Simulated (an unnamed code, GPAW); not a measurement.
**ScF (model structure) sheet: optical absorption**

Wanted: the polarisability per area and the absorbance of a ScF (model structure) sheet. The structure is a model built here, which may or may not match a known phase. The cell is first relaxed with the unnamed code.

Method: DFT, PBE, plane-wave PAW (GPAW data sets), scalar-relativistic, RPA, optical limit, in GPAW 26.7.0.

## (1) Set-up

The cell holds 4 atoms: 2 Sc and 2 F. Cell: a = 2.956 Å, b = 2.956 Å, c = 33.675 Å, α = 90.0°, β = 90.0°, γ = 60.0°. All Cl replaced by F in a single layer of ScCl. Vacuum lies along c. The height across the vacuum is the one that the program set for its solve, not the one typed.

## (2) Relaxation

Spectra hang on bond lengths, so the cell is first brought to its minimum.

This step: DFT, PBE, plane-wave PAW, default files, scalar-relativistic, relaxation (unnamed code).

The input, input.yaml:

```yaml
crystal:
  lattice:
    - [2.9558805145, -2.9e-09, 0.0]
    - [1.4779402597, 2.5598676147, 0.0]
    - [0.0, 0.0, 21.801412]
  atoms:
    - { symbol: Sc, position: [0.6666666667, 0.6666666667, 0.45095699] }
    - { symbol: Sc, position: [0.3333333333, 0.3333333333, 0.54904301] }
    - { symbol: F, position: [0.0, 0.0, 0.38675966] }
    - { symbol: F, position: [0.0, 0.0, 0.61324034] }
  periodic: [true, true, false]
kpoints:
  mp_grid: { grid: [9, 9, 1] }
scf:
  occupations: { method: fermi_dirac, width: 0.05 }
hamiltonian:
  xc: pbe
output:
  forces: true
  stress: true
relax:
  f_tol: 0.02
  max_steps: 50
  cell: {}
```

The run is started by

```
$ dft run input.yaml --threads 1 --pin off --max-ram 4096MiB --backend cpu --events-out ev --progress --plain --runs-dir out
```

Numbers of over 12 decimals in the logs are rounded to 6 here.

The program printed:

```text
Warning: crystal.periodic: the lattice vector that does not repeat stood 0.000° off the slab's normal, 21.801 Å along it as the deck builds it. The run solves the slab on a vector along the normal, 33.675 Å long, with every atom where it was (on the deck's vector they left 16.86 Å outside them, and the widest stretch free of ions among them is 2.14 Å). A fractional position that the run reports is one of the run's ce [...]
crystal.periodic: the lattice vector that does not repeat stood 0.000° off the slab's normal, 21.801 Å along it as the deck builds it. The run solves the slab on a vector along the normal, 33.675 Å long, with every atom where it was (on the deck's vector they left 16.86 Å outside them, and the widest stretch free of ions among them is 2.14 Å). A fractional position that the run reports is one of the run's cell, which [...]
Engine: dft, aarch64-unknown-linux-gnu
Pseudopotentials: kind: paw
Pseudopotential: Sc, paw, valence charge 11, recommended cutoff 420 eV (normal), Sc.paw
Pseudopotential: F, paw, valence charge 7, recommended cutoff 420 eV (normal), F.paw
Functional definition: PBE
  parameter kappa = 0.804
  parameter beta = 0.066725
  exchange = pbe_x(kappa = kappa, mu = beta*pi^2/3)
  correlation = pbe_c(beta = beta)
Crystal: 4 atoms, lattice volume = 254.809 Å³
Basis set: ecut = 420 eV, 4901 PW (Γ), exchange–correlation on 40×40×480 points (8 copies of the dense FFT grid, shifted against one another)
Bands: 22, of which v1, the nominal top of the filled ones, is band 18 counted from 1 (17 counted from 0)
Symmetry: 12 space group operations
Space group: P-3m1 (ITA 164), of the structure as read, at distance tolerance 6.3e-5 Å
k-points: 12 of 81
Non-local potential: Sc, projectors of the file, l = 0: 3, l = 1: 2, l = 2: 3, l = 3: 1
Non-local potential: F, projectors of the file, l = 0: 2, l = 1: 2, l = 2: 1
PAW form: soft (Blöchl's): semilocal exchange-correlation on the pseudo side does not see the compensation charge
PAW one-centre angular grid: Sc, 590 points (default); XC on 64 Gauss nodes
PAW one-centre angular grid: F, 110 points (default); XC on 64 Gauss nodes
Initial density: superposition of atomic densities (neutral atoms: chi_scale 0, normalization atom), corrected by the library's trained network
Initial wavefunctions: pseudopotential atomic-orbital guess
Functional: x = pbe(κ = 0.804, μ = 0.219515), c = pbe(β = 0.066725)
SCF iter   1: F=—  HF=-5891.051942 eV  |F-HF|=—  |Δ(HF+E_count)|=         —  Δρ=5.01e-3  dr2=8.48e-2  ethr=1.77e-3  ⟨swp⟩=9.7  Hψ=1738  notcnv=0
preconditioner: auto → LDOS  [metal: Δε(μ)=0.027 eV  Ē_g=6.529 eV  σ=0.050 eV  W_gap=0.13  n_scr=20 (ndim 8)  ℏωp=9.3 eV  f_vac=0.775  D(μ)=6.25/eV (n_scr^D=22)  β→1.0]
SCF iter   2: F=—  HF=-5891.026552 eV  |F-HF|=—  |Δ(HF+E_count)|=   2.54e-2  Δρ=2.40e-3  dr2=1.09e-2  ethr=2.36e-4  ⟨swp⟩=3.8  Hψ=739  notcnv=0
SCF iter   3: F=—  HF=-5891.027619 eV  |F-HF|=—  |Δ(HF+E_count)|=   1.07e-3  Δρ=1.31e-3  dr2=4.58e-3  ethr=3.03e-5  ⟨swp⟩=3.1  Hψ=623  notcnv=0
SCF iter   4: F=—  HF=-5891.026365 eV  |F-HF|=—  |Δ(HF+E_count)|=   1.25e-3  Δρ=3.53e-4  dr2=3.22e-4  ethr=1.27e-5  ⟨swp⟩=2.9  Hψ=565  notcnv=0
SCF iter   5: F=—  HF=-5891.026383 eV  |F-HF|=—  |Δ(HF+E_count)|=   1.86e-5  Δρ=1.34e-4  dr2=4.81e-5  ethr=8.96e-7  ⟨swp⟩=4.1  Hψ=659  notcnv=0
SCF iter   6: F=—  HF=-5891.026428 eV  |F-HF|=—  |Δ(HF+E_count)|=   4.43e-5  Δρ=4.40e-5  dr2=5.82e-6  ethr=1.34e-7  ⟨swp⟩=3.3  Hψ=540  notcnv=0
SCF iter   7: F=—  HF=-5891.026435 eV  |F-HF|=—  |Δ(HF+E_count)|=   7.40e-6  Δρ=1.94e-5  dr2=4.82e-7  ethr=1.62e-8  ⟨swp⟩=2.8  Hψ=501  notcnv=0
SCF iter   8: F=-5891.026438 eV  HF=-5891.026437 eV  |F-HF|=1.61e-6  |Δ(HF+E_count)|=   1.85e-6  Δρ=8.95e-6  dr2=9.49e-8  ethr=2.78e-10  ⟨swp⟩=8.1  Hψ=1427  notcnv=0
SCF 1 converged in 8 iterations: F = -5891.026438 eV  dr2 = 9.49e-8
  greatest PAW one-centre occupation: 0.998 electrons in one spin orbital (limit 2), on the Sc atom at site 1 (counted from 0), in its partial waves of l = 0
relax step   1: F+E_penalty+E_count = -5891.02643844 eV  Δ(F+E_penalty+E_count) = +0.000e0 eV  max|allowed force component| = 4.256e0 eV/Å  Δτ_max = 0.0000 Å  P = +14.650 N/m  Ω = 254.809 Å³  fix = [c, alpha, beta]  reactions: c +0.000 N/m  (8 SCF iters, dr2 threshold 1.00e-7 eV, accepted)
Crystal: 4 atoms, lattice volume = 267.318 Å³
Basis set: ecut = 420 eV, 5129 PW (Γ), exchange–correlation on 40×40×480 points (8 copies of the dense FFT grid, shifted against one another)
Initial density: handed on by an earlier stage of this run
Initial wavefunctions: those handed on with the density
iter 1 solved again at ethr=2.47e-4 eV; its pass at ethr=3.10e-3 eV (dr2=8.91e-2 eV) is discarded
SCF iter   1: F=—  HF=-5892.131490 eV  |F-HF|=—  |Δ(HF+E_count)|=         —  Δρ=6.20e-3  dr2=8.81e-2  ethr=2.47e-4  ⟨swp⟩=2.4  Hψ=2622  notcnv=0
preconditioner: auto → LDOS  [metal: Δε(μ)=0.011 eV  Ē_g=7.127 eV  σ=0.050 eV  W_gap=0.05  n_scr=20 (ndim 8)  ℏωp=9.1 eV  f_vac=0.767  D(μ)=10.39/eV (n_scr^D=106)  β→1.0]
SCF iter   2: F=—  HF=-5892.109650 eV  |F-HF|=—  |Δ(HF+E_count)|=   2.18e-2  Δρ=3.31e-3  dr2=2.03e-2  ethr=2.45e-4  ⟨swp⟩=3.5  Hψ=562  notcnv=0
SCF iter   3: F=—  HF=-5892.115493 eV  |F-HF|=—  |Δ(HF+E_count)|=   5.84e-3  Δρ=1.62e-3  dr2=5.92e-3  ethr=5.63e-5  ⟨swp⟩=2.8  Hψ=490  notcnv=0
SCF iter   4: F=—  HF=-5892.118760 eV  |F-HF|=—  |Δ(HF+E_count)|=   3.27e-3  Δρ=1.26e-3  dr2=2.42e-3  ethr=1.64e-5  ⟨swp⟩=2.8  Hψ=439  notcnv=0
SCF iter   5: F=—  HF=-5892.121025 eV  |F-HF|=—  |Δ(HF+E_count)|=   2.26e-3  Δρ=7.29e-4  dr2=5.68e-4  ethr=6.71e-6  ⟨swp⟩=2.7  Hψ=407  notcnv=0
SCF iter   6: F=—  HF=-5892.121967 eV  |F-HF|=—  |Δ(HF+E_count)|=   9.42e-4  Δρ=4.52e-4  dr2=2.67e-4  ethr=1.58e-6  ⟨swp⟩=2.8  Hψ=494  notcnv=0
SCF iter   7: F=—  HF=-5892.122350 eV  |F-HF|=—  |Δ(HF+E_count)|=   3.83e-4  Δρ=2.31e-4  dr2=7.42e-5  ethr=7.41e-7  ⟨swp⟩=3.0  Hψ=507  notcnv=0
SCF iter   8: F=—  HF=-5892.122422 eV  |F-HF|=—  |Δ(HF+E_count)|=   7.21e-5  Δρ=8.58e-5  dr2=1.13e-5  ethr=2.06e-7  ⟨swp⟩=2.8  Hψ=516  notcnv=0
SCF iter   9: F=—  HF=-5892.122451 eV  |F-HF|=—  |Δ(HF+E_count)|=   2.87e-5  Δρ=3.45e-5  dr2=8.97e-7  ethr=3.13e-8  ⟨swp⟩=3.5  Hψ=552  notcnv=0
SCF iter  10: F=-5892.122465 eV  HF=-5892.122459 eV  |F-HF|=5.25e-6  |Δ(HF+E_count)|=   8.59e-6  Δρ=1.81e-5  dr2=2.49e-7  ethr=1.11e-9  ⟨swp⟩=6.3  Hψ=1162  notcnv=0
SCF 2 converged in 10 iterations: F = -5892.122465 eV  dr2 = 2.49e-7
[...]
[... from here on, the SCF cycles and remarks between the steps are left out ...]
relax step   4: F+E_penalty+E_count = -5892.50107558 eV  Δ(F+E_penalty+E_count) = -1.041e-1 eV  max|allowed force component| = 1.453e-1 eV/Å  Δτ_max = 0.0624 Å  P = +0.354 N/m  Ω = 306.243 Å³  energy of the carried Pulay correction = -2.872e-2 eV  fix = [c, alpha, beta]  reactions: c +0.000 N/m  (7 SCF iters, dr2 threshold 4.00e-7 eV, accepted)
relax step   5: F+E_penalty+E_count = -5892.50318075 eV  Δ(F+E_penalty+E_count) = -2.105e-3 eV  max|allowed force component| = 5.652e-2 eV/Å  Δτ_max = 0.0121 Å  P = +0.148 N/m  Ω = 305.954 Å³  energy of the carried Pulay correction = -2.858e-2 eV  fix = [c, alpha, beta]  reactions: c +0.000 N/m  (6 SCF iters, dr2 threshold 4.00e-7 eV, accepted)
relax step   6: F+E_penalty+E_count = -5892.50341573 eV  Δ(F+E_penalty+E_count) = -2.350e-4 eV  max|allowed force component| = 1.080e-2 eV/Å  Δτ_max = 0.0033 Å  P = -0.001 N/m  Ω = 306.005 Å³  energy of the carried Pulay correction = -2.860e-2 eV  fix = [c, alpha, beta]  reactions: c -0.000 N/m  (5 SCF iters, dr2 threshold 2.00e-7 eV, accepted)
relax step   7: F+E_penalty+E_count = -5892.61926364 eV  Δ(F+E_penalty+E_count) = -1.158e-1 eV  max|allowed force component| = 6.933e-3 eV/Å  Δτ_max = 0.0000 Å  P = +2.350 N/m  Ω = 306.005 Å³  fix = [c, alpha, beta]  reactions: c +0.000 N/m  stress off target by 2.35e0 N/m on what of the cell is left free  SCF on the basis re-selected at this cell (its energy is not comparable with the rows above)  (10 SCF iters)
relax step   8: F+E_penalty+E_count = -5892.63804943 eV  Δ(F+E_penalty+E_count) = -1.879e-2 eV  max|allowed force component| = 1.127e-2 eV/Å  Δτ_max = 0.0326 Å  P = +0.651 N/m  Ω = 314.801 Å³  energy of the carried Pulay correction = -4.998e-3 eV  fix = [c, alpha, beta]  reactions: c +0.000 N/m  (7 SCF iters, dr2 threshold 4.00e-7 eV, accepted)
relax step   9: F+E_penalty+E_count = -5892.63746146 eV  Δ(F+E_penalty+E_count) = +5.880e-4 eV  max|allowed force component| = 6.740e-3 eV/Å  Δτ_max = 0.0083 Å  P = -0.067 N/m  Ω = 318.403 Å³  energy of the carried Pulay correction = -7.424e-3 eV  fix = [c, alpha, beta]  reactions: c -0.000 N/m  (5 SCF iters, dr2 threshold 4.00e-7 eV, accepted)
relax step  10: F+E_penalty+E_count = -5892.63772450 eV  Δ(F+E_penalty+E_count) = -2.630e-4 eV  max|allowed force component| = 9.783e-4 eV/Å  Δτ_max = 0.0006 Å  P = -0.002 N/m  Ω = 318.065 Å³  energy of the carried Pulay correction = -7.186e-3 eV  fix = [c, alpha, beta]  reactions: c -0.000 N/m  (4 SCF iters, dr2 threshold 5.06e-9 eV, accepted)
relax step  11: F+E_penalty+E_count = -5892.64549851 eV  Δ(F+E_penalty+E_count) = -7.774e-3 eV  max|allowed force component| = 5.946e-4 eV/Å  Δτ_max = 0.0000 Å  P = +0.074 N/m  Ω = 318.065 Å³  fix = [c, alpha, beta]  reactions: c +0.000 N/m  stress off target by 7.40e-2 N/m on what of the cell is left free  SCF on the basis re-selected at this cell (its energy is not comparable with the rows above)  (8 SCF iters)
relax step  12: F+E_penalty+E_count = -5892.64534783 eV  Δ(F+E_penalty+E_count) = +1.507e-4 eV  max|allowed force component| = 1.595e-4 eV/Å  Δτ_max = 0.0010 Å  P = +0.006 N/m  Ω = 318.429 Å³  energy of the carried Pulay correction = -1.770e-4 eV  fix = [c, alpha, beta]  reactions: c +0.000 N/m  (5 SCF iters, dr2 threshold 6.14e-9 eV, accepted)
iter 1 solved again at ethr=1.04e-6 eV; its pass at ethr=3.10e-3 eV (dr2=3.73e-4 eV) is discarded
SCF iter   1: F=—  HF=-5892.645524 eV  |F-HF|=—  |Δ(HF+E_count)|=         —  Δρ=6.63e-6  dr2=1.10e-8  ethr=1.04e-6  ⟨swp⟩=5.0  Hψ=2370  notcnv=0
eigensolver tolerance schedule: the retry pair's looser diagonalisation over-reported the residual by 33805.50 of it (diagonalisation noise at an unbounded share of the residual, at the tolerance the schedule requests for it); recorded, not acted on — ethr = c·dr2/N_el stays at c = 1.0e-1
preconditioner: auto → LDOS  [metal: Δε(μ)=0.018 eV  Ē_g=7.262 eV  σ=0.050 eV  W_gap=0.09  n_scr=20 (ndim 8)  ℏωp=8.3 eV  f_vac=0.779  D(μ)=6.98/eV (n_scr^D=20)  β→1.0]
SCF iter   2: F=—  HF=-5892.645548 eV  |F-HF|=—  |Δ(HF+E_count)|=   2.38e-5  Δρ=1.13e-6  dr2=3.31e-9  ethr=3.06e-11  ⟨swp⟩=5.8  Hψ=999  notcnv=0
SCF iter   3: F=—  HF=-5892.645547 eV  |F-HF|=—  |Δ(HF+E_count)|=   4.76e-8  Δρ=5.51e-7  dr2=8.08e-10  ethr=9.19e-12  ⟨swp⟩=2.6  Hψ=472  notcnv=0
SCF iter   4: F=—  HF=-5892.645548 eV  |F-HF|=—  |Δ(HF+E_count)|=   4.86e-8  Δρ=1.36e-7  dr2=1.97e-10  ethr=2.24e-12  ⟨swp⟩=3.1  Hψ=526  notcnv=0
SCF iter   5: F=—  HF=-5892.645548 eV  |F-HF|=—  |Δ(HF+E_count)|=   5.24e-9  Δρ=1.09e-7  dr2=6.66e-11  ethr=1.00e-12  ⟨swp⟩=2.1  Hψ=334  notcnv=0
SCF iter   6: F=-5892.645548 eV  HF=-5892.645548 eV  |F-HF|=2.55e-9  |Δ(HF+E_count)|=   2.27e-9  Δρ=4.06e-8  dr2=5.57e-12  ethr=1.00e-12  ⟨swp⟩=7.2  Hψ=1618  notcnv=0
SCF 13 converged in 6 iterations: F = -5892.645548 eV  dr2 = 5.57e-12
relax step  13: F+E_penalty+E_count = -5892.64554751 eV  Δ(F+E_penalty+E_count) = -1.997e-4 eV  max|allowed force component| = 1.432e-4 eV/Å  Δτ_max = 0.0000 Å  P = +0.008 N/m  Ω = 318.429 Å³  fix = [c, alpha, beta]  reactions: c +0.000 N/m  stress off target by 7.71e-3 N/m on what of the cell is left free  SCF on the basis re-selected at this cell (its energy is not comparable with the rows above)  (6 SCF iters)
basis re-selected at this cell: Δ(F+E_penalty+E_count) = -1.997e-4 eV, ΔP = +0.002 N/m vs the last step (what re-selecting the basis moved, of the pressure what is left beyond the Pulay correction that the steps carried, after the strain that the cell walked since its last selection, with what the two solves' SCF thresholds leave and, on support functions, any second-order correction that the steps lacked; it is no m [...]
SCF converged after 6 iterations
Free energy (F): -5892.645548 eV
Harris-Foulkes:  -5892.645548 eV  (|F-HF|=2.55e-9)
Internal energy: -5892.590774 eV  (E = F + TS)
E sigma→0 (E₀):  -5892.618161 eV
Entropy (-TS):   -0.054773 eV (-13.693 meV/atom)
Fermi energy:    -3.371984 eV
--- Per-component energies (eV) ---
  E_band       = -856.901418
  E_kinetic    = 935.913780
  E_local      = -81182.593684  (includes V_loc(G=0)·N_el)
  E_nonlocal   = 311.397711
  E_hartree    = 39952.767229
  E_xc         = -369.072603
  E_vxc        = -463.867660  (∫ρ·V_xc dr)
  E_paw        = -2311.469221  (= ΣΔE_a)
  E_vpaw       = -363.289813  (= ΣTr[D̂ρ^β])
  E_aug_tail   = 0.004099  (compensation charges beyond the density's cutoff)
  E_ewald      = 36770.461915
  E_smearing   = -0.054773  (= −TS)
  E_closure    = -0.000000  (closes the sum)
  Σ components = -5892.645548   (vs F -5892.645548, Δ=0.00e0)
--- Forces (eV/Å), atoms counted from 1 ---
  atom   1  Sc     0.00000000     0.00000000    -0.00014324
  atom   2  Sc    -0.00000000    -0.00000000     0.00014324
  atom   3  F      0.00000000     0.00000000    -0.00003294
  atom   4  F     -0.00000000    -0.00000000     0.00003294
  max |Σ_I F_I| component: 5.74e-19 eV/Å
--- 2D stress c σ (N/m, compression-positive) ---
        0.007714       0.000000       0.000000
        0.000000       0.007714       0.000000
        0.000000       0.000000       0.000000
  P = ½ c Tr σ = 0.0077 N/m
--- Relaxed structure (10 steps of the walk, 10 accepted, 3 SCFs on fresh bases) ---
  F+E_penalty+E_count = -5892.64554751 eV   max|allowed force component| = 1.432e-4 eV/Å   (the final SCF, on the basis selected at the relaxed cell)
  cell:  # Å, volume = 318.4293 Å³
    - [3.304350, -3.2022061016194875e-9, 0]
    - [1.652175, 2.861651, 0]
    - [0, 0, 33.675197]
  atoms:
    - { symbol: Sc, position: [0.666667, 0.666667, 0.285849] }
    - { symbol: Sc, position: [0.333333, 0.333333, 0.361554] }
    - { symbol: F, position: [2.571351119604147e-18, -2.5713511181654734e-18, 0.253439] }
    - { symbol: F, position: [-2.5713511196041496e-18, 2.571351118165474e-18, 0.393964] }
```

Wall time 69 s (1 thread of Arm Neoverse V1, shared host); peak memory 0.5 GiB.

With the open boundary the program solves in a cell lengthened to 33.7 Å along the normal; volumes below are of that cell.

Relaxation path:

| step | energy less that of the first step (eV) | largest force component (eV/Å) | volume (Å³) |
| --- | --- | --- | --- |
| 1 | 0.0000 | 4.2557 | 254.81 |
| 2 | -1.0960 | 0.2230 | 267.32 |
| 3 | -1.3705 | 0.2612 | 285.30 |
| 4 | -1.4746 | 0.1453 | 306.24 |
| 5 | -1.4767 | 0.0565 | 305.95 |
| 6 | -1.4770 | 0.0108 | 306.01 |
| 7* | -1.5928 | 0.0069 | 306.01 |
| 8 | -1.6116 | 0.0113 | 314.80 |
| 9 | -1.6110 | 0.0067 | 318.40 |
| 10 | -1.6113 | 0.0010 | 318.07 |
| 11* | -1.6191 | 0.0006 | 318.07 |
| 12 | -1.6189 | 0.0002 | 318.43 |
| 13* | -1.6191 | 0.0001 | 318.43 |

Relaxation steps marked * repeat the geometry before them on a plane-wave basis chosen anew for their cell, so energy and pressure can jump there.

The run keeps the 12 symmetry operations that it works with, so distortions that break them were not tested.

```csv
cell as run,before,after,change
a (Å),2.956,3.304,+11.8 %
b (Å),2.956,3.304,+11.8 %
```

The atoms that moved most (Å, along periodic axes as changes of fractional coordinates times the final cell, across vacuum about the mean position):

| atom | dx | dy | dz | length |
| --- | --- | --- | --- | --- |
| Sc1 | 0.000 | 0.000 | -0.205 | 0.205 |
| Sc2 | 0.000 | 0.000 | 0.205 | 0.205 |
| F3 | 0.000 | 0.000 | 0.103 | 0.103 |
| F4 | 0.000 | 0.000 | -0.103 | 0.103 |

The relaxed structure:

```cif
data_structure
_symmetry_space_group_name_H-M 'P 1'
_symmetry_Int_Tables_number 1
_cell_length_a 3.3044
_cell_length_b 3.3044
_cell_length_c 33.6752
_cell_angle_alpha 90.000
_cell_angle_beta 90.000
_cell_angle_gamma 60.000
_cell_volume 318.43
loop_
_atom_site_label
_atom_site_type_symbol
_atom_site_fract_x
_atom_site_fract_y
_atom_site_fract_z
_atom_site_occupancy
Sc1 Sc 0.66667 0.66667 0.28585 1
Sc2 Sc 0.33333 0.33333 0.36155 1
F3 F 0.00000 0.00000 0.25344 1
F4 F 0.00000 0.00000 0.39396 1
```

The relaxation ends with a largest force component of 1.4e-4 eV/Å.

[end of part 1 of 2]

[Machine, clock and banner lines and Python warnings are left out of the logs.]

[Logs are printed without paths, hosts, clocks, repeated set-up lines and the standing remarks that a program may print on its own settings, such as how far it seeks lower states.]

[Hosts, paths, dates, database ids (printed as entryN), source tags and the programs' standing remarks are cut or masked in the printed files.]
